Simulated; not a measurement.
# H_i (bond centre, by O) in CaO (Fm-3m), charge +1, part 2 of 2

Aim: the structure, spin and electronic states of H_i (bond centre, by O) in CaO (Fm-3m) with charge +1. The model is a cell of 54 host atoms with 1 H put in.

Plane-wave PAW DFT, r2SCAN and PBEsol; relaxation and single points of a defect supercell at fixed charge in a uniform background.

So far: The structure; Geometry, r2SCAN.

## (3) Levels and charges at this geometry

Level of this step: plane-wave PAW DFT, r2SCAN; single point of a charged defect supercell on the structure relaxed with r2SCAN; PAW set soft_1.

Defect states can disperse in a cell of this size, so the energy is taken again at a 2×2×2 shifted mesh, on the relaxed structure. This run also reports how far each state near the gap is spread.

The sampling is now a 2×2×2 shifted mesh.

File qp1.point/input.yaml:

```yaml
crystal:
  checkpoint: "../qp1.relax.run"
  host: checkpoint
total_charge: 1
basis:
  ecutwfc: 500
  xc_grid: 2
hamiltonian:
  xc: r2scan
  pseudopotentials: { kind: paw, paw: { folder: soft_1 } }
kpoints:
  mp_grid: { grid: [2, 2, 2], shift: [0.5, 0.5, 0.5] }
scf:
  occupations: { method: fermi_dirac, width: 0.01 }
  max_iter: 60
output:
  forces: true
  eigenvalues: true
  charged_corrections:
    epsilon: 3.85
    static_epsilon: 16.67
    defect_position: [0.416667, 0.583333, 0.583333]
  eigenstates: { localisation: true }
  populations: true
  band_densities: [{ bands: [v1, v1] }, { bands: [c1, c1] }]
  write_density: true
  write_potential: true
  volumetric_format: npy
checkpoint:
  read: "../qp1.relax.run"
  write: "../qp1.point.run"
  compress: false
  write_wavefunctions: false
  write_every: 100000
```

On the command line:

```bash
$ dft run input.yaml --threads 4 --pin off --max-ram 7536MiB --backend cpu --events-out ev --progress --plain --runs-dir out
```

Numbers of over 12 decimals in the logs are rounded to 6 here.

What it wrote:

```text
[...]
crystal.checkpoint: the structure is that of <dir>, a `relax` run, at its step 10: its result, under r2scan at a charge of 1 e; 55 atoms read, 0 with a starting moment; crystal.structure_sha256 for this input is
[...]
Crystal: 55 atoms, lattice volume = 744.345 Å³
Basis set: ecut = 500 eV, 18883 PW (Γ), exchange–correlation on 150×150×150 points (8 copies of the dense FFT grid, shifted against one another)
Bands: 271, of which v1, the nominal top of the filled ones, is band 216 counted from 1 (215 counted from 0)
Symmetry: 1 space group operations
[...]
k-points: 4 of 8 (time reversal used)
[...]
SCF iter   6: F=-64665.150065 eV  HF=-64665.150065 eV  |F-HF|=1.29e-8  |Δ(HF+E_count)|=   3.18e-8  Δρ=2.15e-6  dr2=2.38e-8  dr2_τ=3.64e-9  ethr=2.31e-11  ⟨swp⟩=20.5  Hψ=9182  notcnv=0
SCF 1 converged in 6 iterations: F = -64665.150065 eV  dr2 = 2.38e-8
[...]
SCF converged after 6 iterations
Free energy (F): -64665.150065 eV
[...]
Internal energy: -64665.150065 eV  (E = F + TS)
E sigma→0 (E₀):  -64665.150065 eV
Fermi energy:    9.631533 eV
[...]
--- Forces (eV/Å), atoms counted from 1 ---
  atom   1  Ca     0.00352728    -0.00099008    -0.00082561
  atom   2  O      0.00222675     0.00148238     0.00203806
  [... 9 atoms left out ...]
  atom  12  O      0.00566789    -0.00045671    -0.00254869
  [... 3 atoms left out ...]
  atom  16  O      0.00550089    -0.00219702    -0.00062541
  [... 11 atoms left out ...]
  atom  28  O     -0.01716578    -0.02134395    -0.02221274
  atom  29  Ca     0.00262901     0.00031907     0.01597716
  atom  30  O      0.01257775     0.01001326    -0.00219928
  [... 2 atoms left out ...]
  atom  33  Ca     0.00408224     0.01494173    -0.00038805
  atom  34  O      0.01069108    -0.00231049     0.00933920
  atom  35  Ca    -0.01821058    -0.00498030    -0.00498716
  [... 11 atoms left out ...]
  atom  47  Ca    -0.00517945    -0.01842124    -0.00593208
  [... 7 atoms left out ...]
  atom  55  H      0.01445712     0.01326534     0.01562817
  max |Σ_I F_I| component: 6.05e-2 eV/Å
--- Charged-cell corrections in eV (Makov–Payne, q = +1.000 e, ε = 3.850 of the electrons, 16.670 with the ions) ---
[...]
E_corr1          = +0.595995  (monopole, q²α_M/2εL)
  F Makov-Payne    = n/a  (the rows are of the electrons' constant alone; dft place-levels tells what screens the charge)
[...]
--- Band table (eV) ---
[...]
[... further k-points left out ...]
--- Löwdin populations: 55 sites ---
  site symbol       q [e]
     0     Ca      8.3299
     1      O      7.3640
  [... 9 atoms left out ...]
    11      O      7.3639
  [... 3 atoms left out ...]
    15      O      7.3639
  [... 11 atoms left out ...]
    27      O      7.0295
    28     Ca      8.3264
    29      O      7.3548
  [... 2 atoms left out ...]
    32     Ca      8.3264
    33      O      7.3549
    34     Ca      8.3151
  [... 11 atoms left out ...]
    46     Ca      8.3151
  [... 7 atoms left out ...]
    54      H      0.7182
  spilling = 0.018167 (of n_electrons = 432.000000)
--- Band densities, each state counted as filled ---
  window                                       electrons  max residual (eV)  cut levels
  bands: [v1, v1]                               2.000000             2.2e-9           1
  bands: [c1, c1]                               2.000000             3.5e-4           0
```

Wall time 2 min (4 threads of Arm Neoverse V1, shared host); peak memory 4.7 GiB.

Under r2SCAN at a 2×2×2 shifted mesh the largest force component on this structure is 0.02 eV/Å.

From eigenstates.tsv, first k-point; energies on the run's zero. The participation number counts the atoms that a state is spread over, of 55; bands count from 0.

| spin | band | energy (eV) | occupation | participation | largest share on | share |
| --- | --- | --- | --- | --- | --- | --- |
| both | 210 | 7.118 | 2.00 | 20.7 | O4 | 0.07 |
| both | 211 | 7.126 | 2.00 | 18.9 | O54 | 0.11 |
| both | 212 | 7.126 | 2.00 | 18.9 | O54 | 0.11 |
| both | 213 | 7.238 | 2.00 | 24.2 | O2 | 0.07 |
| both | 214 | 7.385 | 2.00 | 25.5 | O2 | 0.06 |
| both | 215 | 7.385 | 2.00 | 25.5 | O2 | 0.06 |
| both | 216 | 12.065 | 0.00 | 41.0 | H55 | 0.06 |
| both | 217 | 12.150 | 0.00 | 46.2 | Ca15 | 0.03 |
| both | 218 | 12.150 | 0.00 | 46.2 | Ca39 | 0.03 |
| both | 219 | 12.617 | 0.00 | 45.5 | Ca11 | 0.03 |
| both | 220 | 12.617 | 0.00 | 45.3 | Ca47 | 0.03 |

Under r2SCAN at the first k-point of a 2×2×2 shifted mesh, the highest filled state is spread over 25 of 55 atoms, and the lowest empty one, 4.68 eV above it, is spread over 41 of 55 atoms.

Löwdin populations of the atoms near the centre, and their excess over far atoms of the same element, which can also hold differences between inequivalent host sites (the log counts sites from 0):

| atom | distance from the centre (Å) | electrons | excess |
| --- | --- | --- | --- |
| H55 | 1.00 | 0.718 | - |
| O28 | 1.17 | 7.029 | -0.335 |
| Ca35 | 1.38 | 8.315 | -0.020 |
| O30 | 2.61 | 7.355 | -0.010 |
| O34 | 2.62 | 7.355 | -0.009 |
| O12 | 2.69 | 7.364 | -0.001 |
| O16 | 2.69 | 7.364 | -0.001 |
| Ca29 | 2.74 | 8.326 | -0.008 |

Smooth density of the highest filled band in the ac plane at fractional y = 0.583, through the centre, with atoms of H within 0.45 Å of it.

Ten steps, logarithmic in the rise over the least value, from '_' (0.00 × 1e-2 Å⁻³) to '@' (2.65 × 1e-2 Å⁻³), each cell a mean:
```
......____......____....______________..::::..____________
::::::..__________..::--::..________..::====--..__________
--==++++::________::==++++--..______..--++****++::______..
--++##%%**--______::==++####++--..__..--++##@@%%++::______
..==##%%@@##==..__..::++##%%%%**==..__::==##@@@@%%**--..__
..::++##%%##++--......::++##%%%%**--....::++##%%@@##++::..
::..::==++**++--::..____::++**##**==::::::::==**##**++--::
::::....::----::....______::--====--....::::..::======::..
..::..____......____________........__..::::____........__
::--==--..__________________________..::====--..__________
--++****==..____________..__________..--++****++::______..
--++##%%##==..__________::::..______..--++##%%##++..______
..==**%%%%**--..________..--::..______..==**%%%%##==..____
__..--++##**++--..________..::..________..==**####++--..__
......--==++==--::..______________________..--==++++==::..
::::....::::--::......______________________..::------::..
..::..______________....______________......____......____
--====--..________..::--::..__________::----::__________..
==**##**==..______..--++++==::______..::==++++--..______::
==**%%@@##==::____..--++####**--..____::==##%%##==..____..
::++##@@@@%%++::____::==**%%%%##==::__..--**%%@@##==::____
..::++##%%%%##==......::==**####++--..__..==**%%%%**--..__
::::::==**##**++::::::....==++**++--::::::..--++**++==::..
::::....--====--::..::..__..::----::....::::..::----::..__
```
Columns run along a (10.2 Å), rows up along c (10.2 Å). Atoms in or near the plane, at fractional coordinates: H at (0.54, 0.54).

Smooth density of the lowest empty band in the ac plane at fractional y = 0.583, through the centre, with atoms of H within 0.45 Å of it.

Values in units of 1e-2 Å⁻³, 13 rows by 16 columns, each cell a mean:
```
0.3 0.2 0.3 0.3 0.3 0.3 0.2 0.3 0.4 0.4 0.3 0.2 0.2 0.3 0.3 0.3
0.1 0.0 0.1 0.2 0.3 0.2 0.1 0.1 0.2 0.3 0.3 0.1 0.0 0.1 0.2 0.3
0.2 0.0 0.1 0.1 0.2 0.3 0.1 0.1 0.1 0.1 0.3 0.1 0.1 0.1 0.1 0.3
0.5 0.1 0.1 0.1 0.2 0.6 0.3 0.2 0.2 0.1 0.4 0.4 0.1 0.1 0.1 0.2
0.4 0.3 0.2 0.2 0.3 0.3 0.4 1.1 1.2 0.9 0.6 0.3 0.3 0.2 0.3 0.4
0.2 0.0 0.1 0.2 0.2 0.2 0.1 0.6 2.3 2.0 0.9 0.2 0.1 0.2 0.3 0.4
0.3 0.1 0.1 0.1 0.2 0.2 0.1 0.3 0.7 1.6 1.2 0.2 0.1 0.1 0.2 0.4
0.6 0.1 0.1 0.1 0.1 0.7 0.3 0.1 0.1 0.2 0.6 0.3 0.1 0.1 0.0 0.3
0.6 0.4 0.3 0.2 0.2 0.7 0.8 0.3 0.2 0.2 0.3 0.6 0.3 0.2 0.2 0.3
0.2 0.1 0.2 0.3 0.3 0.2 0.1 0.1 0.2 0.3 0.3 0.2 0.1 0.2 0.3 0.3
0.2 0.1 0.1 0.2 0.3 0.3 0.1 0.1 0.1 0.2 0.2 0.1 0.1 0.1 0.2 0.3
0.2 0.0 0.1 0.0 0.1 0.3 0.1 0.1 0.1 0.1 0.3 0.1 0.0 0.0 0.0 0.2
0.8 0.3 0.2 0.1 0.2 0.6 0.6 0.3 0.2 0.2 0.4 0.5 0.2 0.1 0.1 0.3
```
Columns run along a (10.2 Å), rows up along c (10.2 Å). Atoms in or near the plane, at fractional coordinates: H at (0.54, 0.54).

Electrostatic potential energy in the ac plane at fractional y = 0.583, through the centre, with atoms of H within 0.45 Å of it. With pseudopotentials it is smooth inside the atoms' cores, unlike the true potential.

Values in eV, 13 rows by 16 columns, each cell a mean:
```
  2   2   8  11  10   5   0   6  10  11   7   0   4   9  11   9
 11  10  10  11  10  11  11  10  11  11  11  11  10  11  11  11
  7   9   4   9   6   5  10   5   9   8   5   9   8   7  10   5
 -9   2  11  11   4  -8   1  10  11   7  -7  -7   7  11  10  -2
 -4  -2   8  11   9   3   1   7  10  10   2  -6   2  10  11   6
 10   9  10  11  11  10   9   5   2   9  11   9   9  11  11  11
 10  10   5  11   9   9  10   1  -1   5   9  11   7   8  10   8
 -5   6  10  10   4  -4   3   9   9   7   2   2   9  10   9  -1
 -9  -4   8  11   7  -6  -6   6  11  10   2  -8   1  10  11   3
  7   6   9  11  11   8   6   8  11  11  10   6   6   9  11  10
 11  10   8  11  10  11  11   7  11  11  10  12   8   9  11  10
  2   9   7  10   5   0   7   8   9   8   1   5   9   7   9   2
-12  -2  10  11   5 -10  -8   7  11   8  -6 -10   4  11  10  -1
```
Columns run along a (10.2 Å; values clipped at the 3rd and 97th percentile), rows up along c (10.2 Å). Atoms in or near the plane, at fractional coordinates: H at (0.54, 0.54).

## (4) Single point on the relaxed structure, PBEsol

PBEsol on the same structure is run to see how far the result rests on the functional, though not on the errors that semilocal functionals share; the sampling changes too, to one point at (¼, ¼, ¼), so differences hold both changes.

The sampling is now one point at (¼, ¼, ¼).

File qp1.pbesol/input.yaml:

```yaml
crystal:
  checkpoint: "../qp1.relax.run"
  host: checkpoint
total_charge: 1
basis:
  ecutwfc: 420
  xc_grid: 2
hamiltonian:
  xc: pbesol
  pseudopotentials: { kind: paw, paw: { folder: soft_1 }, xc_functional: pbe }
kpoints:
  mp_grid: { grid: [1, 1, 1], shift: [0.25, 0.25, 0.25] }
scf:
  occupations: { method: fermi_dirac, width: 0.01 }
  max_iter: 60
output:
  forces: true
  eigenvalues: true
  charged_corrections:
    epsilon: 3.85
    static_epsilon: 16.67
    defect_position: [0.416667, 0.583333, 0.583333]
checkpoint:
  write: "../qp1.pbesol.run"
  compress: false
  write_wavefunctions: false
  write_every: 100000
```

What it wrote:

```text
[...]
Crystal: 55 atoms, lattice volume = 744.345 Å³
Basis set: ecut = 420 eV, 14361 PW (Γ), exchange–correlation on 144×144×144 points (8 copies of the dense FFT grid, shifted against one another)
Bands: 271, of which v1, the nominal top of the filled ones, is band 216 counted from 1 (215 counted from 0)
Symmetry: 1 space group operations
[...]
k-points: 1
[...]
SCF iter   1: F=—  HF=-63713.246922 eV  |F-HF|=—  |Δ(HF+E_count)|=         —  Δρ=1.10e-1  dr2=8.42e1  ethr=3.10e-3  ⟨swp⟩=11.0  Hψ=1485  notcnv=0  defer=22
[...]
SCF iter   5: F=—  HF=-63693.010861 eV  |F-HF|=—  |Δ(HF+E_count)|=   4.84e-2  Δρ=3.51e-3  dr2=6.58e-2  ethr=4.64e-5  ⟨swp⟩=4.0  Hψ=572  notcnv=0  defer=28
[...]
Fermi energy:    9.601433 eV
[...]
--- Forces (eV/Å), atoms counted from 1 ---
  atom   1  Ca    -0.00043377    -0.00423737    -0.00512116
  atom   2  O     -0.00277432    -0.00046080     0.00038359
  [... 9 atoms left out ...]
  atom  12  O      0.00829962     0.00087297     0.00103533
  [... 3 atoms left out ...]
  atom  16  O      0.00817439     0.00159226     0.00129032
  [... 11 atoms left out ...]
  atom  28  O     -0.42064296    -0.42345363    -0.42202860
  atom  29  Ca     0.00425599     0.00355479    -0.00687923
  atom  30  O     -0.00386079    -0.00690330     0.00587124
  [... 2 atoms left out ...]
  atom  33  Ca     0.00566515    -0.00754134     0.00199424
  atom  34  O     -0.00536024     0.00529001    -0.00707767
  atom  35  Ca     0.04131456    -0.01707398    -0.01682403
  [... 11 atoms left out ...]
  atom  47  Ca    -0.01685252     0.04155332    -0.01784456
  [... 7 atoms left out ...]
  atom  55  H      0.42280356     0.42137977     0.42165376
  max |Σ_I F_I| component: 1.36e-5 eV/Å
[...]
E_corr1          = +0.595995  (monopole, q²α_M/2εL)
[...]
--- Band table (eV) ---
[...]
[key lines of the parts left out:]
SCF converged after 12 iterations
Free energy (F): -63693.002017 eV
```

Run time: 25 s. Hardware: 4 threads; peak memory 1.3 GiB; 93 s of CPU time.

Under PBEsol at one point at (¼, ¼, ¼) the largest force component on this structure is 0.42 eV/Å, so it isn't at rest in these settings. Filled and empty levels lie 4.04 eV apart, against 4.67 eV under r2SCAN at the same k-points.

From the caveats of place-levels on the r2SCAN run of this state at a 2×2×2 shifted mesh, each cut to its opening words:

- charge +1: it parts from the run at its places by a charge that spreads by about 3.1 Å along one vector (1.4 Å or more is wide), by its potential at epsilon 3.85, taken [...]
- charge +1: its alignment with the host at atomic sites is doubtful: the cell is too small to show whether the defect's potential has decayed: take a larger one

## (5) Results

```yaml
charge: +1
total_moment: none, the run has no spin polarisation
energy_gained_in_the_first_finished_relaxation_of_this_state_as_set_up: 6.77 eV, from the start as set up
largest_displacement_from_the_places_given_at_the_start_r2scan: 1.00 Å
neighbours_of_h55_r2scan: O 0.96, Ca 2.18, Ca 2.18, Ca 2.18, O 2.58, O 2.59, O 2.59 Å
highest_filled_state_at_the_first_k_point: spread over 25 of 55 atoms
lowest_empty_state_at_the_first_k_point: 4.68 eV above it, spread over 41 of 55 atoms
```

**Reading.** At charge +1 the cell relaxes by 6.77 eV from its start (a figure that depends in part on that start) in its first finished relaxation; after the last one (r2SCAN) atoms stand up to 1.00 Å from the places given at the start; at the first k-point the highest filled state is spread over 25 of 55 atoms and the lowest empty one lies 4.68 eV above it. place-levels (r2SCAN) holds charge +1 at 0 μB, and puts (+1/0) at 3.85 eV (no change of the lowest state) above the valence top, with a gap of 4.20 eV. The energy fell by 6.767 eV from the randomly displaced start; against the sites as typed, H55 ends farthest off, by 1.00 Å, once the mean shift is taken out. H55 ends 1.00 Å from where it was put, so the defect's name tells the start alone. Against a neutral run at the same places, place-levels reads the difference in charge as wide (3.15 Å where it is widest against the cell, wide from 1.44 Å); the carrier so read can be that of either run. What this leaves open: r2SCAN makes the gap too small and tends to spread out bound carriers.

[Logs are printed without paths, hosts, clocks, repeated set-up lines and the standing remarks that a program may print on its own settings, such as how far it seeks lower states.]

[Hosts, paths, dates, database ids (printed as entryN), source tags and the programs' standing remarks are cut or masked in the printed files.]

[A defect's name tells the site on which it was built; relaxed atoms can leave that site.]

[For some hosts the program warned that the k-mesh of the response run may be too coarse for force constants and the static dielectric constant; such warnings are not shown here.]
